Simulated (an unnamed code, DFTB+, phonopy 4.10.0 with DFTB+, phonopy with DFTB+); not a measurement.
# O (P6_3/mmc): cheap methods against DFT phonons, part 2 of 3

What does a cheap method lose on the vibrations of O (P6_3/mmc)?

unnamed code; DFT PBEsol, scalar-relativistic, plane waves, PAW (first level; the others are named where they enter).

So far, highest frequency (cm⁻¹): step 7 (linear response in the unnamed code) 1579.

### Step 10. Force constants by phonopy, DFTB+ GFN1-xTB

Forces over shifts give the constants, symmetry fills in the rest, and the drift of the forces is removed so that the acoustic modes vanish at Γ. Only wavevectors that fit the supercell are exact.

Contents of phonons.py:

```python
import numpy as np
import phonopy

ph = phonopy.load('phonopy_disp.yaml', produce_fc=False, is_nac=False)
f = np.load('forces.npy')
ph.forces = f - f.mean(axis=1, keepdims=True)
ph.produce_force_constants()
ph.symmetrize_force_constants()
ph.run_mesh([3, 3, 2], is_gamma_center=True)
m = ph.get_mesh_dict()
for q, w, x in zip(m['qpoints'], m['weights'], m['frequencies']):
    print('q', np.round(q, 4), 'weight', w, 'THz', np.round(x, 3))
ph.run_mesh([15, 15, 15], is_gamma_center=True)
ph.run_thermal_properties(temperatures=[100, 300], cutoff_frequency=0.05)
for t, F, S, C in zip(*ph.thermal_properties.thermal_properties):
    print(f'T {t:.0f} K  F {F:.3f} kJ/mol  S {S:.3f} J/K/mol  Cv {C:.3f} J/K/mol')
```

The run is started by

```bash
python phonons.py
```

Numbers from this step:

```yaml
share_of_modes_beyond_3i_cm_minus1_on_the_dense_interpolated_mesh: 0.3601
lowest_frequency_on_the_path: -375.4 cm⁻¹
highest_optical_zone_centre_mode_no_lo_to_term: 1757 cm⁻¹
lowest_optical_zone_centre_mode: -15.65 cm⁻¹
lowest_mode_on_the_q_mesh_acoustic_ones_at_the_zone_centre_apart: -374.2 cm⁻¹
```

No LO-TO term; unit eigenvectors of the mass-weighted matrix. Modes at Γ (negative means imaginary):

| mode | frequency (cm⁻¹) |
| --- | --- |
| 1 | -15.7 |
| 2 | 0.0 |
| 3 | 0.0 |
| 4 | 0.0 |
| 5 | 1.1 |
| 6 | 1.1 |
| 7 | 497.6 |
| 8 | 497.6 |
| 9 | 497.6 |
| 10 | 497.6 |
| 11 | 1697.5 |
| 12 | 1757.0 |

Frequencies (cm⁻¹) at each irreducible wavevector; negative means imaginary. Frequencies by wavevector:

| q (fractions) | star | mode 1 | mode 2 | mode 3 | mode 4 | mode 10 | mode 11 | mode 12 |
| --- | --- | --- | --- | --- | --- | --- | --- | --- |
| 0 0 0 | 1 | -15.65 | 0 | 0 | 0 | 497.6 | 1698 | 1757 |
| 0.3333 0 0 | 6 | -283.1 | -282.8 | -241.6 | -241.6 | 459.7 | 1583 | 1598 |
| 0.3333 0.3333 0 | 2 | -374.2 | -374.2 | -374.2 | -374.1 | 332.1 | 1498 | 1498 |
| 0 0 -0.5 | 1 | -11.71 | -11.71 | 0.78 | 0.78 | 497.6 | 1729 | 1729 |
| 0.3333 0 -0.5 | 6 | -283 | -283 | -241.6 | -241.6 | 459.7 | 1590 | 1590 |
| 0.3333 0.3333 -0.5 | 2 | -374.2 | -374.2 | -374.2 | -374.2 | 332.1 | 1498 | 1498 |

Phonopy, no LO-TO term. The phonon branches at the labelled points (cm⁻¹):

| point | branch 1 | branch 2 | branch 3 | branch 4 | branch 9 | branch 10 | branch 11 | branch 12 |
| --- | --- | --- | --- | --- | --- | --- | --- | --- |
| Γ | -16 | 0 | 0 | 0 | 498 | 498 | 1698 | 1757 |
| halfway | -220 | -220 | -183 | -183 | 473 | 473 | 1626 | 1654 |
| M | -341 | -341 | -298 | -298 | 445 | 445 | 1536 | 1537 |
| halfway | -361 | -361 | -334 | -334 | 398 | 398 | 1518 | 1519 |
| K | -374 | -374 | -374 | -374 | 332 | 332 | 1498 | 1498 |
| halfway | -253 | -253 | -221 | -221 | 452 | 452 | 1604 | 1626 |
| Γ | -16 | 0 | 0 | 0 | 498 | 498 | 1698 | 1757 |
| halfway | -15 | -7 | 0 | 0 | 498 | 498 | 1707 | 1749 |
| A | -12 | -12 | 1 | 1 | 498 | 498 | 1729 | 1729 |
| halfway | -220 | -220 | -183 | -183 | 473 | 473 | 1640 | 1640 |
| L | -341 | -341 | -298 | -298 | 445 | 445 | 1536 | 1536 |
| halfway | -361 | -361 | -334 | -334 | 398 | 398 | 1518 | 1518 |
| H | -374 | -374 | -374 | -374 | 332 | 332 | 1498 | 1498 |
| halfway | -253 | -253 | -221 | -221 | 452 | 452 | 1615 | 1615 |
| A | -12 | -12 | 1 | 1 | 498 | 498 | 1729 | 1729 |
| jump to L | -341 | -341 | -298 | -298 | 445 | 445 | 1536 | 1536 |
| halfway | -341 | -341 | -298 | -298 | 445 | 445 | 1536 | 1536 |
| M | -341 | -341 | -298 | -298 | 445 | 445 | 1536 | 1537 |
| jump to H | -374 | -374 | -374 | -374 | 332 | 332 | 1498 | 1498 |
| halfway | -374 | -374 | -374 | -374 | 332 | 332 | 1498 | 1498 |
| K | -374 | -374 | -374 | -374 | 332 | 332 | 1498 | 1498 |

The thermal lines of the log leave the imaginary modes out and are not taken as results.

The highest mode goes from 1579 cm⁻¹ in the first level to 1757 cm⁻¹ in the same cell, which was relaxed with PBEsol and not with GFN1-xTB.

### Step 11. Side by side: unnamed-code PBEsol and DFTB+ GFN1-xTB

Modes are matched by rank at each shared wavevector, so modes of unlike symmetry can be paired where their order differs.

Worked out from the results:

| Quantity | Value |
| --- | --- |
| root-mean-square difference | 157.8 cm⁻¹ |
| largest difference | 397.8 cm⁻¹ |
| root-mean-square difference on the path | 187.4 cm⁻¹ |
| largest difference on the path | 462.5 cm⁻¹ |

The 12 of 66 modes that differ most. Frequencies side by side:

| q (reciprocal lattice) | mode | unnamed-code PBEsol (cm⁻¹) | DFTB+ GFN1-xTB (cm⁻¹) |
| --- | --- | --- | --- |
| 0 0.3333 0 | 3 | 154.7 | -241.6 |
| 0 0.3333 0 | 4 | 156.2 | -241.6 |
| 0 0.3333 -0.5 | 3 | 155.4 | -241.6 |
| 0 0.3333 -0.5 | 4 | 155.4 | -241.6 |
| 0.3333 0.3333 0 | 1 | -111.2 | -374.2 |
| 0.3333 0.3333 0 | 2 | -110.7 | -374.2 |
| 0.3333 0.3333 0 | 3 | -110.7 | -374.2 |
| 0.3333 0.3333 0 | 4 | -110.7 | -374.1 |
| 0.3333 0.3333 -0.5 | 1 | -111 | -374.2 |
| 0.3333 0.3333 -0.5 | 2 | -111 | -374.2 |
| 0.3333 0.3333 -0.5 | 3 | -110.7 | -374.2 |
| 0.3333 0.3333 -0.5 | 4 | -110.7 | -374.2 |

Lines: unnamed-code PBEsol. The phonon branches at the labelled points (cm⁻¹):

| point | branch 1 | branch 2 | branch 3 | branch 4 | branch 9 | branch 10 | branch 11 | branch 12 |
| --- | --- | --- | --- | --- | --- | --- | --- | --- |
| Γ | 0 | 0 | 0 | 4 | 493 | 493 | 1566 | 1579 |
| halfway | -83 | -83 | 119 | 120 | 492 | 493 | 1485 | 1492 |
| M | -160 | -159 | 164 | 165 | 490 | 490 | 1400 | 1400 |
| halfway | -154 | -154 | 110 | 111 | 464 | 464 | 1390 | 1390 |
| K | -111 | -111 | -111 | -111 | 404 | 405 | 1379 | 1379 |
| halfway | -91 | -91 | 131 | 133 | 483 | 483 | 1464 | 1469 |
| Γ | 0 | 0 | 0 | 4 | 493 | 493 | 1566 | 1579 |
| halfway | 2 | 2 | 4 | 4 | 493 | 493 | 1568 | 1577 |
| A | 3 | 3 | 3 | 3 | 493 | 493 | 1572 | 1572 |
| halfway | -83 | -83 | 120 | 120 | 492 | 492 | 1488 | 1488 |
| L | -159 | -159 | 164 | 164 | 490 | 490 | 1400 | 1400 |
| halfway | -154 | -154 | 110 | 110 | 464 | 464 | 1390 | 1390 |
| H | -111 | -111 | -111 | -111 | 404 | 404 | 1379 | 1379 |
| halfway | -91 | -91 | 132 | 132 | 483 | 483 | 1467 | 1467 |
| A | 3 | 3 | 3 | 3 | 493 | 493 | 1572 | 1572 |
| L | -159 | -159 | 164 | 164 | 490 | 490 | 1400 | 1400 |
| halfway | -160 | -159 | 164 | 164 | 490 | 490 | 1400 | 1400 |
| M | -160 | -159 | 164 | 165 | 490 | 490 | 1400 | 1400 |
| H | -111 | -111 | -111 | -111 | 404 | 404 | 1379 | 1379 |
| halfway | -111 | -111 | -111 | -111 | 404 | 404 | 1379 | 1379 |
| K | -111 | -111 | -111 | -111 | 404 | 405 | 1379 | 1379 |

The same for DFTB+ GFN1-xTB:

| point | branch 1 | branch 2 | branch 3 | branch 4 | branch 9 | branch 10 | branch 11 | branch 12 |
| --- | --- | --- | --- | --- | --- | --- | --- | --- |
| Γ | -16 | 0 | 0 | 0 | 498 | 498 | 1698 | 1757 |
| M | -341 | -341 | -298 | -298 | 445 | 445 | 1536 | 1537 |
| K | -374 | -374 | -374 | -374 | 332 | 332 | 1498 | 1498 |
| Γ | -16 | 0 | 0 | 0 | 498 | 498 | 1698 | 1757 |
| A | -12 | -12 | 1 | 1 | 498 | 498 | 1729 | 1729 |
| L | -341 | -341 | -298 | -298 | 445 | 445 | 1536 | 1536 |
| H | -374 | -374 | -374 | -374 | 332 | 332 | 1498 | 1498 |
| A | -12 | -12 | 1 | 1 | 498 | 498 | 1729 | 1729 |
| L | -341 | -341 | -298 | -298 | 445 | 445 | 1536 | 1536 |
| M | -341 | -341 | -298 | -298 | 445 | 445 | 1536 | 1537 |
| H | -374 | -374 | -374 | -374 | 332 | 332 | 1498 | 1498 |
| K | -374 | -374 | -374 | -374 | 332 | 332 | 1498 | 1498 |

Differences on the mesh leave out the acoustic modes at Γ and count each listed wavevector once.

The largest difference on the solved modes is 397.8 cm⁻¹, 25 % of the first level's highest frequency, between 156 and 242i cm⁻¹ as paired by rank.

### Step 12. The level's own cell, DFTB+ GFN1-xTB

A level has its own equilibrium cell, which is sought here; levels that aren't relaxed below take the first one's cell. 

Contents of relax.py:

```python
import os
import numpy as np
from ase.io import read, write
from ase.units import Rydberg
from ase.calculators.dftb import Dftb
from ase.constraints import FixSymmetry
from ase.optimize import BFGS
from ase.filters import FrechetCellFilter

def calculator(label):
    return Dftb(label=label, directory=label, kpts={'size': (18, 18, 4), 'gamma': True}, Hamiltonian_='xTB', Hamiltonian_Method='GFN1-xTB', Hamiltonian_SCCTolerance=1e-8, Hamiltonian_MaxSCCIterations=200, Hamiltonian_Filling='Fermi { Temperature [K] = 1160 }', Hamiltonian_Mixer='Broyden { MixingParameter = 0.1 }')

atoms = read('POSCAR')
atoms.set_constraint(FixSymmetry(atoms))
atoms.calc = calculator('relax')
opt = BFGS(FrechetCellFilter(atoms), trajectory='relax.traj')
if not opt.run(fmax=0.002, steps=60):
    raise RuntimeError('relaxation not converged')
print('cell', atoms.cell.cellpar().round(4), 'volume per atom', round(atoms.get_volume() / len(atoms), 4))
atoms.set_constraint()
if not os.environ.get('OMPI_COMM_WORLD_RANK', '0').strip('0'):
    write('POSCAR_relaxed', atoms, format='vasp', direct=True, parallel=False)
```

Contents of POSCAR:

```
O 
 1.0000000000000000
     2.4482615491532553    0.0000000029999731    0.0000000000000000
    -1.2241307771746806    2.1202566951753767    0.0000000000000000
     0.0000000000000000    0.0000000000000000    9.2418206662623561
 O  
   4
Direct
  0.3333333333333333  0.6666666666666666  0.3151892396943545
  0.6666666666666666  0.3333333333333334  0.6848107603056455
  0.6666666666666666  0.3333333333333334  0.8151892396943544
  0.3333333333333333  0.6666666666666666  0.1848107603056453
```

The run is started by

```bash
OMP_NUM_THREADS=2 python relax.py
```

The steps of the relaxation:

| step | energy less that of the first step (eV) | largest force (eV/Å) | volume (Å³) |
| --- | --- | --- | --- |
| 1 | 0.0000 | 0.1180 | 47.97 |
| 2 | -0.0331 | 0.2215 | 47.59 |
| 3 | -0.3734 | 0.6378 | 42.95 |
| 4 | -0.4051 | 0.0114 | 38.98 |
| 5 | -0.4402 | 0.0537 | 40.98 |
| 6 | -0.4422 | 0.0144 | 40.72 |
| 7 | -0.4424 | 0.0071 | 40.67 |
| 8 | -0.4427 | 0.0001 | 40.60 |
| 9 | -0.4434 | 0.0150 | 40.42 |
| 10 | -0.4447 | 0.0346 | 40.03 |
| 11 | -0.4481 | 0.0449 | 39.02 |
| 12 | -0.4551 | 0.0892 | 36.83 |
| 13 | -0.4607 | 0.3294 | 34.92 |
| 14 | -0.4685 | 0.2485 | 34.35 |
| 15 | -0.4712 | 0.2537 | 35.09 |
| 16 | -0.4725 | 0.0163 | 34.27 |
| 17 | -0.4728 | 0.0309 | 34.57 |
| 18 | -0.4727 | 0.0157 | 34.55 |
| 19 | -0.4727 | 0.0029 | 34.56 |
| 20 | -0.4727 | 0.0000 | 34.57 |

| cell as run | before | after | change |
| --- | --- | --- | --- |
| a (Å) | 2.448 | 2.259 | -7.7 % |
| b (Å) | 2.448 | 2.259 | -7.7 % |
| c (Å) | 9.242 | 7.821 | -15.4 % |
| volume (Å³/atom) | 11.99 | 8.64 | -27.9 % |

The atoms that moved most (Å, as changes of fractional coordinates times the final cell):

| atom | dx | dy | dz | length |
| --- | --- | --- | --- | --- |
| O2 | 0.000 | 0.000 | -0.089 | 0.089 |
| O3 | 0.000 | 0.000 | 0.089 | 0.089 |
| O1 | 0.000 | 0.000 | 0.089 | 0.089 |
| O4 | 0.000 | 0.000 | -0.089 | 0.089 |

The relaxed structure:

```xyz
4
Lattice="2.2591 0.0000 0.0000 -1.1295 1.9564 0.0000 0.0000 0.0000 7.8212" Properties=species:S:1:pos:R:3 pbc="T T T"
O     0.0000    1.3043    2.5546
O     1.1295    0.6521    5.2666
O     1.1295    0.6521    6.4652
O     0.0000    1.3043    1.3560
```

Worked out from the results:

```yaml
volume_per_atom: 8.642 Å³
```

Its volume is 27.9 % below that of the first level.

### Step 13. Forces on displaced supercells, DFTB+ GFN1-xTB (own cell)

Contents of forces.py:

```python
import os
import numpy as np
from ase.io import read, write
from ase.units import Rydberg
from ase.calculators.dftb import Dftb
from glob import glob

def calculator(label):
    return Dftb(label=label, directory=label, kpts={'size': (6, 6, 2), 'gamma': True}, Hamiltonian_='xTB', Hamiltonian_Method='GFN1-xTB', Hamiltonian_SCCTolerance=1e-8, Hamiltonian_MaxSCCIterations=200, Hamiltonian_Filling='Fermi { Temperature [K] = 1160 }', Hamiltonian_Mixer='Broyden { MixingParameter = 0.1 }')

forces = []
for name in sorted(glob('POSCAR-*')):
    atoms = read(name, format='vasp')
    atoms.calc = calculator(name.replace('POSCAR', 'disp'))
    forces.append(atoms.get_forces())
    print(name, 'energy', round(atoms.get_potential_energy(), 6), 'eV  largest force', round(float(abs(forces[-1]).max()), 5), 'eV/A', flush=True)
np.save('forces.npy', np.array(forces))
```

Contents of POSCAR:

```
O 
 1.0000000000000000
     2.2590943769364937    0.0000000000000000    0.0000000000000000
    -1.1295471884682471    1.9564331199735816    0.0000000000000000
     0.0000000000000000    0.0000000000000000    7.8211933000000000
 O  
   4
Direct
  0.3333333333333332  0.6666666666666665  0.3266243000000000
  0.6666666666666665  0.3333333333333333  0.6733757000000001
  0.6666666666666665  0.3333333333333333  0.8266243000000001
  0.3333333333333332  0.6666666666666665  0.1733757000000000
```

Contents of displace.py:

```python
import phonopy
from phonopy.interface.calculator import read_crystal_structure, write_supercells_with_displacements
cell, info = read_crystal_structure('POSCAR', interface_mode='vasp')
ph = phonopy.Phonopy(cell, supercell_matrix=[3, 3, 2], primitive_matrix='P')
ph.generate_displacements(distance=0.02)
write_supercells_with_displacements('vasp', ph.supercell, ph.supercells_with_displacements)
ph.save('phonopy_disp.yaml')
print(len(ph.supercells_with_displacements), 'displaced supercells of', len(ph.supercell), 'atoms')
```

The run is started by

```bash
python displace.py
OMP_NUM_THREADS=2 python forces.py
```

The largest force components lie between 1.3 and 1.5 eV/Å.

### Step 14. From forces to phonons, DFTB+ GFN1-xTB (own cell)

phonons.py is that of step 10.

The run is started by

```bash
python phonons.py
```

Worked out from the results:

| Property | Result |
| --- | --- |
| share of modes beyond 3i cm⁻¹ on the dense interpolated mesh | 0.2043 |
| lowest frequency on the path | -304.4 cm⁻¹ |
| highest optical zone-centre mode (no LO-TO term) | 1770 cm⁻¹ |
| lowest optical zone-centre mode | 17.64 cm⁻¹ |
| lowest mode on the q mesh (acoustic ones at the zone centre apart) | -265.9 cm⁻¹ |

No LO-TO term; unit eigenvectors of the mass-weighted matrix. Modes at Γ:

| mode | frequency (cm⁻¹) |
| --- | --- |
| 1 | 0.0 |
| 2 | 0.0 |
| 3 | 0.0 |
| 4 | 17.6 |
| 5 | 17.6 |
| 6 | 79.5 |
| 7 | 611.7 |
| 8 | 611.7 |
| 9 | 611.8 |
| 10 | 611.8 |
| 11 | 1700.7 |
| 12 | 1769.7 |

Frequencies (cm⁻¹) at each irreducible wavevector; negative means imaginary. Frequencies by wavevector:

| q (fractions) | star | mode 1 | mode 2 | mode 3 | mode 4 | mode 10 | mode 11 | mode 12 |
| --- | --- | --- | --- | --- | --- | --- | --- | --- |
| 0 0 0 | 1 | 0 | 0 | 0 | 17.64 | 611.8 | 1701 | 1770 |
| 0.3333 0 0 | 6 | -239.8 | -238.6 | 168.4 | 173 | 588.5 | 1582 | 1609 |
| 0.3333 0.3333 0 | 2 | -265.9 | -265.1 | -265.1 | -263.7 | 481.5 | 1495 | 1495 |
| 0 0 -0.5 | 1 | 12.47 | 12.47 | 12.47 | 12.47 | 611.8 | 1737 | 1737 |
| 0.3333 0 -0.5 | 6 | -239.2 | -239.2 | 170.7 | 170.7 | 588.4 | 1595 | 1595 |
| 0.3333 0.3333 -0.5 | 2 | -265.1 | -265.1 | -264.8 | -264.8 | 481.3 | 1495 | 1495 |

Phonopy, no LO-TO term. The phonon branches at the labelled points (cm⁻¹):

| point | branch 1 | branch 2 | branch 3 | branch 4 | branch 9 | branch 10 | branch 11 | branch 12 |
| --- | --- | --- | --- | --- | --- | --- | --- | --- |
| Γ | 0 | 0 | 0 | 18 | 612 | 612 | 1701 | 1770 |
| halfway | -175 | -174 | 156 | 156 | 597 | 597 | 1626 | 1668 |
| M | -303 | -302 | 166 | 169 | 578 | 579 | 1533 | 1542 |
| halfway | -303 | -302 | -102 | -97 | 550 | 550 | 1514 | 1521 |
| K | -266 | -265 | -265 | -264 | 481 | 482 | 1495 | 1495 |
| halfway | -196 | -195 | 128 | 134 | 584 | 584 | 1603 | 1638 |
| Γ | 0 | 0 | 0 | 18 | 612 | 612 | 1701 | 1770 |
| halfway | 7 | 7 | 16 | 16 | 612 | 612 | 1712 | 1760 |
| A | 12 | 12 | 12 | 12 | 612 | 612 | 1737 | 1737 |
| halfway | -174 | -174 | 158 | 158 | 597 | 597 | 1647 | 1647 |
| L | -303 | -303 | 167 | 167 | 578 | 578 | 1537 | 1537 |
| halfway | -303 | -303 | -100 | -100 | 550 | 550 | 1517 | 1517 |
| H | -265 | -265 | -265 | -265 | 481 | 481 | 1495 | 1495 |
| halfway | -196 | -196 | 131 | 131 | 584 | 584 | 1621 | 1621 |
| A | 12 | 12 | 12 | 12 | 612 | 612 | 1737 | 1737 |
| jump to L | -303 | -303 | 167 | 167 | 578 | 578 | 1537 | 1537 |
| halfway | -303 | -302 | 166 | 168 | 578 | 579 | 1534 | 1540 |
| M | -303 | -302 | 166 | 169 | 578 | 579 | 1533 | 1542 |
| jump to H | -265 | -265 | -265 | -265 | 481 | 481 | 1495 | 1495 |
| halfway | -266 | -265 | -265 | -264 | 481 | 481 | 1495 | 1495 |
| K | -266 | -265 | -265 | -264 | 481 | 482 | 1495 | 1495 |

The thermal lines of the log leave the imaginary modes out and are not taken as results.

The highest mode goes from 1579 cm⁻¹ in the first level to 1770 cm⁻¹, in a cell 27.9 % smaller, which alone would push it that way.

### Step 15. Side by side: unnamed-code PBEsol and DFTB+ GFN1-xTB (own cell)

Modes are paired by rank here, not by symmetry.

Numbers from this step:

```
root-mean-square difference             : 109.4 cm⁻¹
largest difference                      : 191 cm⁻¹
root-mean-square difference on the path : 109.9 cm⁻¹
largest difference on the path          : 237.7 cm⁻¹
```

The 12 of 69 modes that differ most. Frequencies side by side:

| q (reciprocal lattice) | mode | unnamed-code PBEsol (cm⁻¹) | DFTB+ GFN1-xTB (own cell) (cm⁻¹) |
| --- | --- | --- | --- |
| 0 0 0 | 12 | 1579 | 1770 |
| 0 0 -0.5 | 11 | 1572 | 1737 |
| 0 0 -0.5 | 12 | 1572 | 1737 |
| 0 0.3333 0 | 12 | 1447 | 1609 |
| 0.3333 0.3333 0 | 1 | -111.2 | -265.9 |
| 0.3333 0.3333 0 | 2 | -110.7 | -265.1 |
| 0.3333 0.3333 0 | 3 | -110.7 | -265.1 |
| 0.3333 0.3333 0 | 4 | -110.7 | -263.7 |
| 0.3333 0.3333 -0.5 | 1 | -111 | -265.1 |
| 0.3333 0.3333 -0.5 | 2 | -111 | -265.1 |
| 0.3333 0.3333 -0.5 | 3 | -110.7 | -264.8 |
| 0.3333 0.3333 -0.5 | 4 | -110.7 | -264.8 |

Lines: unnamed-code PBEsol. The phonon branches at the labelled points (cm⁻¹):

(Unchanged from step 11.)

The same for DFTB+ GFN1-xTB (own cell):

| point | branch 1 | branch 2 | branch 3 | branch 4 | branch 9 | branch 10 | branch 11 | branch 12 |
| --- | --- | --- | --- | --- | --- | --- | --- | --- |
| Γ | 0 | 0 | 0 | 18 | 612 | 612 | 1701 | 1770 |
| M | -303 | -302 | 166 | 169 | 578 | 579 | 1533 | 1542 |
| K | -266 | -265 | -265 | -264 | 481 | 482 | 1495 | 1495 |
| Γ | 0 | 0 | 0 | 18 | 612 | 612 | 1701 | 1770 |
| A | 12 | 12 | 12 | 12 | 612 | 612 | 1737 | 1737 |
| L | -303 | -303 | 167 | 167 | 578 | 578 | 1537 | 1537 |
| H | -265 | -265 | -265 | -265 | 481 | 481 | 1495 | 1495 |
| A | 12 | 12 | 12 | 12 | 612 | 612 | 1737 | 1737 |
| L | -303 | -303 | 167 | 167 | 578 | 578 | 1537 | 1537 |
| M | -303 | -302 | 166 | 169 | 578 | 579 | 1533 | 1542 |
| H | -265 | -265 | -265 | -265 | 481 | 481 | 1495 | 1495 |
| K | -266 | -265 | -265 | -264 | 481 | 482 | 1495 | 1495 |

Differences on the mesh leave out the acoustic modes at Γ and count each listed wavevector once.

The largest difference on the solved modes is 191.0 cm⁻¹, 12 % of the first level's highest frequency, between 1579 and 1770 cm⁻¹ as paired by rank.

### Step 16. Atoms to rest in the given cell, DFTB+ GFN2-xTB

This step: GFN2-xTB tight binding, periodic (DFTB+ 25.1).

Contents of relax.py:

```python
import os
import numpy as np
from ase.io import read, write
from ase.units import Rydberg
from ase.calculators.dftb import Dftb
from ase.constraints import FixSymmetry
from ase.optimize import BFGS

def calculator(label):
    return Dftb(label=label, directory=label, kpts={'size': (18, 18, 4), 'gamma': True}, Hamiltonian_='xTB', Hamiltonian_Method='GFN2-xTB', Hamiltonian_SCCTolerance=1e-8, Hamiltonian_MaxSCCIterations=200, Hamiltonian_Filling='Fermi { Temperature [K] = 1160 }', Hamiltonian_Mixer='Broyden { MixingParameter = 0.1 }')

atoms = read('POSCAR')
atoms.set_constraint(FixSymmetry(atoms))
atoms.calc = calculator('relax')
opt = BFGS(atoms, trajectory='relax.traj')
if not opt.run(fmax=0.002, steps=60):
    raise RuntimeError('relaxation not converged')
print('cell', atoms.cell.cellpar().round(4), 'volume per atom', round(atoms.get_volume() / len(atoms), 4))
atoms.set_constraint()
if not os.environ.get('OMPI_COMM_WORLD_RANK', '0').strip('0'):
    write('POSCAR_relaxed', atoms, format='vasp', direct=True, parallel=False)
```

Contents of POSCAR:

```
O 
 1.0000000000000000
     2.4482615491532553    0.0000000029999731    0.0000000000000000
    -1.2241307771746806    2.1202566951753767    0.0000000000000000
     0.0000000000000000    0.0000000000000000    9.2418206662623561
 O  
   4
Direct
  0.3333333333333333  0.6666666666666666  0.3151892396943545
  0.6666666666666666  0.3333333333333334  0.6848107603056455
  0.6666666666666666  0.3333333333333334  0.8151892396943544
  0.3333333333333333  0.6666666666666666  0.1848107603056453
```

The run is started by

```bash
OMP_NUM_THREADS=2 python relax.py
```

Relaxation path:

| step | energy less that of the first step (eV) | largest force (eV/Å) |
| --- | --- | --- |
| 1 | 0.0000 | 0.4696 |
| 2 | 0.0014 | 0.5560 |
| 3 | -0.0028 | 0.0110 |
| 4 | -0.0028 | 0.0003 |

Worked out from the results:

```
volume per atom : 11.99 Å³
```

The free energy falls by 0.7 meV an atom, and the optimiser's largest gradient ends at 2.6e-4 eV/Å.

(Continued in part 3 of 3.)

[Host names and launcher messages were left out of these logs when they were recorded.]

[Logs are printed without paths, hosts, clocks, repeated set-up lines and the standing remarks that a program may print on its own settings, such as how far it seeks lower states.]

[Hosts, paths, dates, database ids (printed as entryN), source tags and the programs' standing remarks are cut or masked in the printed files.]
